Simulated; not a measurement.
# Carriers in WS2 (Tungstenite)

Aim: where do the bands of WS2 (Tungstenite) have their extrema, how heavy are electrons and holes, and what Seebeck coefficient follows?

Program: an electronic-structure code. Level of theory: DFT PBEsol+D4, scalar-relativistic, plane waves, PAW; PAW set soft_1. Results are calculated unless marked as measured.

This is a report of a sequence of runs, with most program output left out.

## (1) Starting point

It takes space group R3m (No. 160, trigonal). The conventional cell has a = 3.158 Å, b = 3.158 Å, c = 18.490 Å, α = 90.00°, β = 90.00°, γ = 120.00°. Nearest to W lie 6 S at 2.39 to 2.42 Å. Nearest to S lie 3 W at 2.39 Å. S has 3 W at 2.42 Å nearest. Farther neighbours and most contacts between anions are not listed.

## (2) A first look on a coarse mesh

A coarse mesh with broad smearing shows cheaply whether there is a gap and how far the cell is from rest. The later settings follow from it.

input.yaml reads:

```yaml
crystal:
  lattice:
    - [1.579, 0.911636, 6.163333]
    - [-1.579, 0.911636, 6.163333]
    - [0.0, -1.823272, 6.163333]
  atoms:
    - { symbol: W, position: [1.0, 0.0, 0.0] }
    - { symbol: S, position: [0.7503, 0.7503, 0.7503] }
    - { symbol: S, position: [0.581, 0.581, 0.581] }
kpoints:
  mp_grid: { grid: [6, 6, 6] }
hamiltonian:
  xc: pbesol
  dispersion: d4
  pseudopotentials: { kind: paw, paw: { folder: soft_1 }, xc_functional: pbe }
scf:
  occupations: { method: gaussian, width: 0.1 }
output:
  forces: true
  stress: true
  eigenvalues: true
```

Run with:

```sh
> dft run input.yaml --threads 4 --pin off --max-ram 10240MiB --backend cpu --events-out ev --progress --plain --runs-dir out
```

The job ended after 1 s (4 threads of Arm Neoverse V1, shared host; peak memory 0.33 GiB).

Numbers from this step:

```
free energy                         : -12030.8502 eV
pressure                            : -2.802 GPa
energy per atom                     : -4010.2834 eV
volume per atom                     : 17.74 Å³/atom
VBM k                               : -0.5, -0.5, -0.5
CBM k                               : 0, 0.1667, -0.1667
gap on the ground-state mesh        : 0.9742 eV
direct gap on the ground-state mesh : 1.886 eV
```

Force by atom:

```
atom  x (eV/Å)  y (eV/Å)  z (eV/Å)   size
  W1     0.000     0.000    -0.599  0.599
  S2     0.000     0.000     0.252  0.252
  S3     0.000     0.000     0.347  0.347
```

The cell starts stretched (-2.8 GPa), and the mesh shows a gap of 0.97 eV.

## (3) Relaxation

Band edges move by tens of meV for each per cent of volume, so cell and ions are relaxed before anything is read from the bands.

input.yaml, the sections that differ from step 2:

```yaml
kpoints:
  mp_grid: { grid: [12, 12, 12] }
scf:
  occupations: { method: gaussian, width: 0.02 }
output:
  forces: true
  stress: true
  eigenvalues: true
  write_density: true
  write_potential: true
  elf: true
  volumetric_format: npy
relax:
  adjacent_minimum: "off"
  f_tol: 0.005
  max_steps: 80
  cell: { stress_tol: 0.05 }
# crystal, hamiltonian: as in step 2
```

Wall time 37 s (4 threads); peak memory 0.53 GiB.

The steps of the relaxation:

| step | energy less that of the first step (eV) | largest force component (eV/Å) | pressure (GPa) | volume (Å³) |
| --- | --- | --- | --- | --- |
| 1 | 0.0000 | 0.6005 | -2.81 | 53.23 |
| 2 | 0.0063 | 0.3344 | 2.77 | 48.85 |
| 3 | -0.0223 | 0.1108 | -0.64 | 51.43 |
| 4 | -0.0247 | 0.0307 | 0.07 | 50.56 |
| 5 | -0.0247 | 0.0280 | 0.17 | 50.68 |
| 6 | -0.0247 | 0.0005 | 0.00 | 50.68 |
| 7* | -0.0240 | 0.0003 | -0.01 | 50.68 |

Relaxation steps marked * repeat the geometry before them on a plane-wave basis chosen anew for their cell, so energy and pressure can jump there. Relaxation step 2 was tried and not accepted.

Forces are held to the 6 operations that the run works with; a distortion that breaks them can't arise in this run.

```csv
"conventional cell, symmetrised",before,after,change
a (Å),3.158,3.131,-0.8 %
b (Å),3.158,3.131,-0.8 %
c (Å),18.490,17.907,-3.2 %
volume (Å³/atom),17.74,16.89,-4.8 %
```

The atoms that moved most (Å, as changes of fractional coordinates times the final cell):

```
atom     dx     dy      dz  length
  S2  0.000  0.000   0.058   0.058
  S3  0.000  0.000  -0.047   0.047
  W1  0.000  0.000  -0.012   0.012
```

The relaxed structure:

```cif
data_structure
_symmetry_space_group_name_H-M 'P 1'
_symmetry_Int_Tables_number 1
_cell_length_a 6.2367
_cell_length_b 6.2367
_cell_length_c 6.2367
_cell_angle_alpha 29.077
_cell_angle_beta 29.077
_cell_angle_gamma 29.077
_cell_volume 50.68
loop_
_atom_site_label
_atom_site_type_symbol
_atom_site_fract_x
_atom_site_fract_y
_atom_site_fract_z
_atom_site_occupancy
W1 W 0.99935 0.99935 0.99935 1
S2 S 0.75357 0.75357 0.75357 1
S3 S 0.57838 0.57838 0.57838 1
```

Numbers from this step:

```
free energy                         : -12030.8759 eV
pressure                            : -0.01024 GPa
energy per atom                     : -4010.2920 eV
volume per atom                     : 16.89 Å³/atom
gap on the ground-state mesh        : 0.8143 eV
direct gap on the ground-state mesh : 1.991 eV
```

ELF in the ac plane of the conventional cell at fractional y = 0.000, with atoms of W and S within 0.2 Å of it. It is the smooth field of the valence electrons, not physical close to the nuclei.

Ten even steps from '_' (0.01) to '@' (0.84), each cell a mean:
```
++****++----======----++****
------==**##%%%%%%##++==----
....::==**%%%%%%%%##++--::..
..........----==--::........
@@@@%%##++::____..--++##@@@@
--==##@@%%**::..--##@@@@**==
==++%%%%##++::::--++%%%%##++
======----::------::----====
++++++==--::::::::----==++++
--==##@@%%++--::--**%%%%**==
++**%%@@%%++::..--**@@@@##**
@@%%##++--..______::==**%%%%
______..::==++++++--::..____
____::==**%%@@@@@@%%**--..__
....::--++**######**++--::..
====--::::::------::::----==
--------::----------::------
__..::==**##%%%%%%##++--....
____..==**%%@@@@@@##++--..__
______....::------::..______
______..::====++==--::..____
....--++##%%%%%%%%##**==::..
------==++########**++==----
==**##++------==----==****++
```
Columns run along a (3.1 Å), rows up along c (17.9 Å), edges of the conventional cell, whose origin can differ from the input's. Atoms in or near the plane, at fractional coordinates: W at (0.00, 0.00), S at (0.00, 0.75), S at (0.00, 0.58).

Valence density in the ac plane of the conventional cell at fractional y = 0.000, with atoms of W and S within 0.2 Å of it. It is the smooth field of the valence electrons, not physical close to the nuclei.

Ten steps, logarithmic in the rise over the least value, from '_' (0.0 e/Å³) to '@' (5.0 e/Å³), each cell a mean:
```
@@@@%%##++==========**##@@@@
++========++++++++==========
..::::----==========----::::
..........::::::::..........
++++==--::........::--====++
++******++--::::--==++******
********++==----====++******
==========++++++++++========
++++======++++++++======++++
++******++==------==++******
********==--::::::==++******
====----::....__....::--====
........::::::::::::........
....::--====++++++==--::::..
::::::--==++++++++====--::::
------====++++**++++==------
::------==++++++++++==------
::::::--==++++++++++==--::::
....::::--====++====--::....
______....::::::::....______
______..::::::::::::....____
::::::--====++++++====--::::
****++======++++++====++++**
@@@@@@##**==========**%%@@@@
```
Columns run along a (3.1 Å), rows up along c (17.9 Å), edges of the conventional cell, whose origin can differ from the input's. Atoms in or near the plane, at fractional coordinates: W at (0.00, 0.00), S at (0.00, 0.75), S at (0.00, 0.58).

Electrostatic potential energy in the ac plane of the conventional cell at fractional y = 0.000, with atoms of W and S within 0.2 Å of it. With pseudopotentials it is smooth inside the atoms' cores, unlike the true potential.

Values in eV, 24 rows by 14 columns, each cell a mean:
```
-30 -29 -25 -15  -2   7  11  12  10   5  -6 -19 -27 -30
  4   5   7   9   9   8   7   6   7   9   9   9   6   4
 16  16  15  14  12  10   8   7   8  11  13  14  15  16
 16  16  16  16  16  16  15  15  15  16  16  16  16  16
  2   4   9  12  14  16  16  16  16  15  14  11   7   4
-24 -27 -26 -11   5  12  14  15  14  11   2 -16 -28 -26
-22 -22 -15  -2   7  10  10  10  10   9   5  -6 -18 -22
 10  10  10   8   5   0  -4  -5  -3   2   6   9  10  10
  6   7   8   8   6   2  -1  -2   0   4   7   8   8   7
-25 -26 -21  -7   6  10  12  12  11   9   3 -12 -24 -26
-23 -25 -21  -6   7  13  15  15  14  12   4 -11 -24 -25
  9  10  12  14  15  16  16  16  16  16  15  13  11   9
 16  16  16  16  15  15  14  14  15  15  16  16  16  16
 16  16  15  14  12   9   6   5   7  10  12  14  15  16
 15  15  14  13  10   8   6   5   6   9  11  13  14  15
 14  14  12   9   5   0  -4  -6  -4   2   7  10  13  14
 14  14  12  10   7   2  -2  -3  -1   4   8  11  13  14
 15  15  14  13  11   8   6   5   6   9  11  13  15  15
 16  16  15  14  12  10   8   7   8  11  13  14  15  16
 17  17  16  16  16  16  15  15  15  16  16  16  16  17
 17  16  16  16  16  15  14  14  15  15  16  16  16  17
 15  15  14  13  12   9   6   5   7  10  12  14  15  15
 -3  -2   2   6   8   9   8   8   9   9   8   5   1  -2
-32 -32 -29 -20  -5   7  10  12  10   4  -9 -24 -30 -32
```
Columns run along a (3.1 Å; values clipped at the 3rd and 97th percentile), rows up along c (17.9 Å), edges of the conventional cell, whose origin can differ from the input's. Atoms in or near the plane, at fractional coordinates: W at (0.00, 0.00), S at (0.00, 0.75), S at (0.00, 0.58).

## (4) Tight relaxation

The runs that follow take small differences, which need a base closer to rest than an ordinary relaxation gives.

input.yaml, the sections that differ from step 3:

```yaml
crystal:
  lattice:
    - [1.5655849671, 0.9038909022, 5.9689590239]
    - [-1.5655849671, 0.9038909022, 5.9689590239]
    - [0.0, -1.8077818043, 5.9689590239]
  atoms:
    - { symbol: W, position: [0.9993485198, -0.0006514802, -0.0006514802] }
    - { symbol: S, position: [0.7535668109, 0.7535668109, 0.7535668109] }
    - { symbol: S, position: [0.5783846693, 0.5783846693, 0.5783846693] }
scf:
  occupations: { method: fixed }
output:
  forces: true
  stress: true
  eigenvalues: true
relax:
  adjacent_minimum: "off"
  f_tol: 0.001
  max_steps: 60
  cell: { stress_tol: 0.01 }
# kpoints, hamiltonian: as in step 3
```

The job ended after 14 s (4 threads; peak memory 0.5 GiB).

Little changed from the start: no atom moved by 0.005 Å and no cell edge by 0.1 %.

Numbers from this step:

```yaml
pressure: 0.002590 GPa
gap_on_the_ground_state_mesh: 0.8125 eV
```

## (5) Band mesh and path

Transport needs the bands over the whole zone. They are solved at fixed density on 18×18×18 points, with empty bands.

input.yaml reads:

```yaml
crystal:
  lattice:
    - [1.5655473542, 0.9038691864, 5.9669546202]
    - [-1.5655473542, 0.9038691864, 5.9669546202]
    - [0.0, -1.8077383728, 5.9669546202]
  atoms:
    - { symbol: W, position: [0.9993485505, -0.0006514495, -0.0006514495] }
    - { symbol: S, position: [0.7535968325, 0.7535968325, 0.7535968325] }
    - { symbol: S, position: [0.578354617, 0.578354617, 0.578354617] }
kpoints:
  mp_grid: { grid: [12, 12, 12] }
  band_path:
    path:
      - [[0.0, 0.0, 0.0], [-0.5, -0.5, -0.5], [-0.5, -0.18196395, -0.81803605]]
      - [[-0.18196395, 0.18196395, -0.5], [0.0, 0.0, -0.5], [0.0, 0.0, 0.0], [0.0, 0.34098198, -0.34098198]]
      - [[-0.34098198, 0.0, -0.65901802], [-0.5, 0.0, -0.5], [0.0, 0.0, 0.0]]
    npoints: 8
hamiltonian:
  xc: pbesol
  dispersion: d4
  pseudopotentials: { kind: paw, paw: { folder: soft_1 }, xc_functional: pbe }
scf:
  occupations: { method: gaussian, width: 0.01 }
  n_extra_bands: 9
output:
  eigenvalues: true
  boltztrap: { nscf_kmesh: [18, 18, 18] }
checkpoint:
  read: start.run
  write: ck
  compress: false
  write_wavefunctions: false
  write_every: 100000
```

The job ended after 16 s (4 threads; peak memory 0.54 GiB).

The electronic bands at the labelled points (eV, zero at the Fermi level of the run; v1 is the highest filled band, c1 the lowest empty one):

```csv
point,v4,v3,v2,v1,c1,c2,c3,c4
Γ,-2.79,-2.79,-1.94,-1.78,1.71,1.71,2.08,2.08
halfway,-3.54,-2.77,-2.77,-0.74,1.76,1.76,2.00,2.00
T,-4.07,-2.74,-2.74,-0.41,1.81,1.81,1.91,1.91
halfway,-4.78,-3.51,-2.73,-2.12,1.12,1.71,2.14,3.54
H2,-5.25,-4.70,-3.56,-1.22,0.84,1.92,3.09,4.44
jump to H0,-5.25,-4.70,-3.56,-1.22,0.84,1.92,3.09,4.44
halfway,-4.64,-4.03,-3.33,-1.67,1.40,2.19,2.49,3.85
L,-4.73,-3.08,-2.31,-2.24,1.90,2.07,3.16,3.28
halfway,-3.95,-3.10,-2.39,-2.21,0.79,1.58,2.45,2.87
Γ,-2.79,-2.79,-1.94,-1.78,1.71,1.71,2.08,2.08
halfway,-4.46,-3.47,-2.31,-2.09,0.40,1.72,2.17,3.61
S0,-5.26,-4.60,-3.63,-1.20,0.80,1.93,3.02,4.51
jump to S2,-5.26,-4.60,-3.63,-1.20,0.80,1.93,3.02,4.51
halfway,-4.90,-4.21,-3.59,-1.58,1.58,2.48,2.96,3.50
F,-4.60,-3.85,-2.54,-2.10,1.84,2.25,2.69,4.01
halfway,-3.88,-3.17,-2.81,-2.03,0.99,1.35,2.42,3.13
Γ,-2.79,-2.79,-1.94,-1.78,1.71,1.71,2.08,2.08
```

The path shows an indirect gap of 0.80 eV (valence top at T, conduction bottom between Γ and S0). The least direct gap is 2.00 eV.

## (6) Search between mesh points

An extremum need not lie on a mesh point. Small steps around each candidate give slope and curvature, and a Newton step moves towards the true extremum.

input.yaml, the sections that differ from step 5:

```yaml
kpoints:
  mp_grid: { grid: [12, 12, 12] }
output:
  eigenvalues: true
  eigenstates:
    kpoints:
      - [0.0, 0.166666667, -0.166666667]
      - [0.016220462, 0.150446205, -0.166666667]
      - [0.009364888, 0.176031555, -0.185396443]
      - [0.061822952, 0.228489619, -0.104843715]
      - [0.018091574, 0.161819044, -0.179910618]
      - [0.004847623, 0.148575092, -0.153422715]
      - [0.055185027, 0.198912497, -0.122951238]
      - [-0.03224583, 0.11148164, -0.210382095]
      [... 30 more points cut here ...]
# crystal, hamiltonian, scf, checkpoint: as in step 5
```

Wall time 5.6 s (4 threads); peak memory 0.5 GiB.

## (7) Locating the extrema

input.yaml, the sections that differ from step 6:

```yaml
output:
  eigenvalues: true
  eigenstates:
    kpoints:
      - [0.0, 0.181442454, -0.181442454]
      - [0.005406821, 0.176035633, -0.181442454]
      - [0.003121629, 0.184564083, -0.187685713]
      - [0.020607651, 0.202050105, -0.160834803]
      - [0.006030525, 0.17982658, -0.185857105]
      - [0.001615874, 0.175411929, -0.177027804]
      - [0.018395009, 0.192191064, -0.166870645]
      - [-0.01074861, 0.163047445, -0.196014264]
      - [0.016779135, 0.198221589, -0.171285295]
      - [-0.012364484, 0.16907797, -0.200428914]
      - [-0.005406821, 0.186849275, -0.181442454]
      - [-0.003121629, 0.178320825, -0.175199195]
      - [-0.020607651, 0.160834803, -0.202050105]
      - [-0.006030525, 0.183058328, -0.177027804]
      - [-0.001615874, 0.187472979, -0.185857105]
      - [-0.018395009, 0.170693844, -0.196014264]
      - [0.01074861, 0.199837463, -0.166870645]
      - [-0.016779135, 0.164663319, -0.191599613]
      - [0.012364484, 0.193806938, -0.162455994]
# crystal, kpoints, hamiltonian, scf, checkpoint: as in step 6
```

The job ended after 5.2 s (4 threads; peak memory 0.51 GiB; 20 s of CPU time).

## (8) Curvature at the band edges

The curvature is taken from levels at small steps around each extremum, in 13 directions and at two step lengths.

input.yaml, the sections that differ from step 7:

```yaml
output:
  eigenvalues: true
  eigenstates:
    kpoints:
      - [0.0, 0.180733145, -0.180733145]
      - [0.001993317, 0.178739828, -0.180733145]
      - [0.001150842, 0.181883987, -0.183034829]
      - [0.007597363, 0.188330508, -0.173135782]
      - [0.002223256, 0.180137425, -0.182360681]
      - [0.00059572, 0.178509889, -0.179105609]
      - [0.006781634, 0.184695804, -0.175360998]
      - [-0.003962659, 0.173951511, -0.186105292]
      [... 151 more points cut here ...]
# crystal, kpoints, hamiltonian, scf, checkpoint: as in step 7
```

The job ended after 7.8 s (4 threads; peak memory 0.51 GiB; 30 s of CPU time).

This step gave:

| Property | Result |
| --- | --- |
| gap | 0.7914 eV |
| least direct gap at the extrema | 2.219 eV |

Principal masses from central differences at 0.008 and 0.03 1/Å; none where several bands meet, where no mass tensor could be fitted or where the gap at the point is too small for a parabola; further search points (duplicates, points on the flank of a listed extremum, points without a mass tensor) are left out. Band extrema:

| band | point | k1 | k2 | k3 | valleys in the zone | degeneracy | E - E_VBM (eV) | direct gap there (eV) | m1 (m_e) | m2 (m_e) | m3 (m_e) | DOS mass of one valley (m_e) | conductivity mass (m_e) | non-parabolicity (1/eV) |
| --- | --- | --- | --- | --- | --- | --- | --- | --- | --- | --- | --- | --- | --- | --- |
| conduction | (0,0.18,-0.18) | 0 | 0.1807 | -0.1807 | 6 | 1 | 0.7914 | 2.445 | 0.392 | 0.555 | 0.58 | 0.502 | 0.494 | - |
| valence | T | -0.5 | -0.5 | -0.5 | 1 | 1 | 0 | 2.219 | 0.522 | 0.522 | 0.832 | 0.609 | 0.596 | - |

Cartesian directions of the cell. Directional masses, by row:

```csv
band,point,branch from the edge,offset from the edge (eV),m along 100 (m_e),m along 010 (m_e),m along 001 (m_e),m along 110 (m_e),m along 101 (m_e),m along 011 (m_e),m along 111 (m_e)
conduction,"(0,0.18,-0.18)",1,0,0.57,0.556,0.397,0.573,0.489,0.481,0.531
valence,T,1,0,0.521,0.521,0.829,0.521,0.642,0.642,0.596
```

The refined gap is 0.791 eV, 21 meV under the value on the ground-state mesh, which misses an extremum. Spin–orbit coupling is left out, and with these heavy atoms it can move the edges and change the masses.

(Continued in part 2 of 2.)

[Launcher and loader lines and one remark on files are left out of these logs.]

[Logs are printed without paths, hosts, clocks, repeated set-up lines and the standing remarks that a program may print on its own settings, such as how far it seeks lower states.]

[Hosts, paths, dates, database ids (printed as entryN), source tags and the programs' standing remarks are cut or masked in the printed files.]
